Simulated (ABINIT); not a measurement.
# How slowly RPA converges: PbS (R3m)

Wanted: RPA correlation energy of PbS (R3m), with cost.

Calculated with ABINIT 10.8.3; LDA and many-body steps on it, plane waves.

Report form: the programs' logs are mostly left out.

### Step 1. The starting structure

Symmetry: R3m, No. 160, trigonal system. The conventional cell has a = 4.225 Å, b = 4.225 Å, c = 10.356 Å, α = 90.00°, β = 90.00°, γ = 120.00°. Nearest to Pb lie 6 S at 2.96 to 3.02 Å. Nearest to S lie 6 Pb at 2.96 to 3.02 Å. Farther neighbours and most contacts between anions are not listed.

The cell and positions are those that the Materials Project relaxed with its own functionals (PBE, PBE+U or r2SCAN), kept fixed. This is not the form that PbS usually takes at ambient conditions. Spin-orbit coupling is left out unless a step names it.

### Step 2. Empty states on the mesh, 4×4×4 mesh, 310 bands

This step: ABINIT 10.8.3; DFT, LDA, plane waves, norm-conserving pseudopotentials.

The sums over transitions need many empty states on a uniform mesh; this step solves for them.

The input, run.abi:

```
acell 3*1.0 Angstrom
rprim 
  2.112661705785 1.219745804520 3.451916251808
  -2.112661705785 1.219745804520 3.451916251808
  0.000000000000 -2.439491609106 3.451916251784
ntypat 2
znucl 82 16
natom 2
typat 1 2
xred 
  0.980565780000 0.980565780000 0.980565780000
  0.475035550000 0.475035550000 0.475035550000
pp_dirpath "pseudos"
pseudos "Pb.upf, S.upf"
ecut 24
ngkpt 4 4 4
nshiftk 1
shiftk 0 0 0
kptopt 1
chksymbreak 0
irdden 1
istwfk *1
nband 310
prtvol 0
optdriver 6
gwr_task "HDIAGO"
paral_kgb 0
occopt 1
indata_prefix "in"
outdata_prefix "out"
tmpdata_prefix "tmp"
```

Started as:

```
OMP_NUM_THREADS=1 mpirun -n 4 abinit run.abi > log
```

The job ended after 35 s (4 MPI ranks of Arm Neoverse V1, shared host; peak memory 1.2 GiB; 2.3 min of CPU time).

This step gave:

```yaml
gap: 0.3383 eV
k_of_the_valence_top: 0.5, 0, 0
k_of_the_conduction_bottom: 0.5, 0, 0
least_direct_gap: 0.3383 eV
k_points_computed: 13
lowest_point_of_the_top_converged_band_above_the_valence_top: 166.4315 eV
```

On this mesh the gap is 0.338 eV.

The density comes from a self-consistent run that is not shown.

### Step 3. RPA energy: 4×4×4 mesh, 58 bands, screening to 65.3 eV

The RPA dielectric matrix is built and inverted for each q.

This step: RPA screening on LDA, plane waves, norm-conserving pseudopotentials.

run.abi: that of step 2 with these lines changed.

```diff
@@ -20,10 +20,15 @@
 chksymbreak 0
-irdden 1
 istwfk *1
-nband 310
-prtvol 0
-optdriver 6
-gwr_task "HDIAGO"
-paral_kgb 0
 occopt 1
+irdwfk 1
+optdriver 3
+nband 58
+ecuteps 2.4
+inclvkb 2
+awtr 1
+symchi 1
+gwcalctyp 1
+nfreqre 0
+nfreqim 8
+gwrpacorr 1
 indata_prefix "in"
```

The job ended after 18 s (4 MPI ranks; peak memory 0.55 GiB; 72 s of CPU time).

This step gave:

| Property | Result |
| --- | --- |
| ε∞ with local fields, on this mesh, along the program's q direction | 67.76 |
| the same without local fields | 73.59 |
| plasma frequency | 22.73 eV |
| plane waves in the screening matrix | 59 |
| RPA correlation energy | -16.25 eV |

Local fields lower ε∞ by 8 %. On a Γ-centred mesh this coarse the value itself is usually too large, while a short band sum pulls it down.

### Step 4. RPA energy: 4×4×4 mesh, 113 bands, screening to 108.8 eV

run.abi: that of step 3 with these lines changed.

```diff
@@ -24,4 +24,4 @@
 optdriver 3
-nband 58
-ecuteps 2.4
+nband 113
+ecuteps 4
 inclvkb 2
```

Wall time 53 s (4 MPI ranks); peak memory 0.8 GiB; 3.5 min of CPU time.

This step gave:

```yaml
eps_infinity_with_local_fields_on_this_mesh_along_the_program_s_q_direction: 67.41
the_same_without_local_fields: 73.62
plasma_frequency: 22.73 eV
plane_waves_in_the_screening_matrix: 137
rpa_correlation_energy: -22.81 eV
```

### Step 5. RPA energy: 4×4×4 mesh, 200 bands, screening to 163.3 eV

run.abi: that of step 4 with these lines changed.

```diff
@@ -24,4 +24,4 @@
 optdriver 3
-nband 113
-ecuteps 4
+nband 200
+ecuteps 6
 inclvkb 2
```

Elapsed: 4 min, on 4 MPI ranks; peak memory 1.3 GiB.

Numbers from this step:

```
ε∞ with local fields, on this mesh, along the program's q direction : 67.44
the same without local fields                                       : 73.63
plasma frequency                                                    : 22.73 eV
plane waves in the screening matrix                                 : 259
RPA correlation energy                                              : -28.81 eV
```

### Step 6. RPA energy: 4×4×4 mesh, 302 bands, screening to 215 eV

run.abi: that of step 5 with these lines changed.

```diff
@@ -24,4 +24,4 @@
 optdriver 3
-nband 200
-ecuteps 6
+nband 302
+ecuteps 7.9
 inclvkb 2
```

It took 12 min on 4 MPI ranks; peak memory 1.9 GiB; 46 min of CPU time.

This step gave:

```yaml
eps_infinity_with_local_fields_on_this_mesh_along_the_program_s_q_direction: 67.44
the_same_without_local_fields: 73.63
plasma_frequency: 22.73 eV
plane_waves_in_the_screening_matrix: 387
rpa_correlation_energy: -31.61 eV
```

### Step 7. RPA energy: 4×4×4 mesh, 113 bands, screening to 136.1 eV, 2 frequencies

run.abi: that of step 6 with these lines changed.

```diff
@@ -24,4 +24,4 @@
 optdriver 3
-nband 302
-ecuteps 7.9
+nband 113
+ecuteps 5
 inclvkb 2
@@ -31,3 +31,3 @@
 nfreqre 0
-nfreqim 8
+nfreqim 2
 gwrpacorr 1
```

It took 43 s on 4 MPI ranks; peak memory 0.79 GiB; 2.8 min of CPU time.

Numbers from this step:

```yaml
eps_infinity_with_local_fields_on_this_mesh_along_the_program_s_q_direction: 67.40
the_same_without_local_fields: 73.62
plasma_frequency: 22.73 eV
plane_waves_in_the_screening_matrix: 181
rpa_correlation_energy: -22.86 eV
```

### Step 8. The rungs together

Times are wall times on 4 MPI ranks of Arm Neoverse V1, shared host, good to a factor of about two.

```csv
bands,cutoff (eV),plane waves,frequencies,E_c (eV/atom),time
58,65.3,59,8,-8.123,18 s
113,108.8,137,8,-11.406,53 s
200,163.3,259,8,-14.405,4 min
302,215,387,8,-15.804,12 min
113,136.1,181,2,-11.428,43 s
```

### Step 9. What came out

```
4×4×4 mesh, 58 bands, screening to 65.3 eV   : -8.123 eV/atom
4×4×4 mesh, 113 bands, screening to 108.8 eV : -11.406 eV/atom
4×4×4 mesh, 200 bands, screening to 163.3 eV : -14.405 eV/atom
4×4×4 mesh, 302 bands, screening to 215 eV   : -15.804 eV/atom
limit by the two highest rungs               : -18.54 eV/atom
```

**Reading.** Rows off the diagonal of bands and cutoff are checks and stay out of the ladder. The energy is still falling: −1.398 eV/atom over the last rung. A line in cutoff^(−3/2) puts the limit near -18.54 eV/atom, 17 % beyond the top rung; the pair below gives -17.98, so the estimate is rough. The value holds the valence electrons of these pseudopotentials alone, on one mesh; differences between structures converge far faster than the total.

[Paths, hosts, dates, memory and timing lines, banners, echoed tables and standing remarks are left out of the program output.]

[Logs are printed without paths, hosts, clocks, repeated set-up lines and the standing remarks that a program may print on its own settings, such as how far it seeks lower states.]

[Runs of the session that timed out or met a known fault of the program may be left out.]

[Hosts, paths, dates, database ids (printed as entryN), source tags and the programs' standing remarks are cut or masked in the printed files.]

[G0W0 gaps are taken among the corrected bands and points alone; a level outside them can change the order at an edge.]

[Where the unnamed code stands beside ABINIT at settings called matched, ABINIT's density can come from a denser mesh and the files from another edition; pairs whose starting gaps differed by over 0.03 eV were left out, so agreement reads better than it is.]
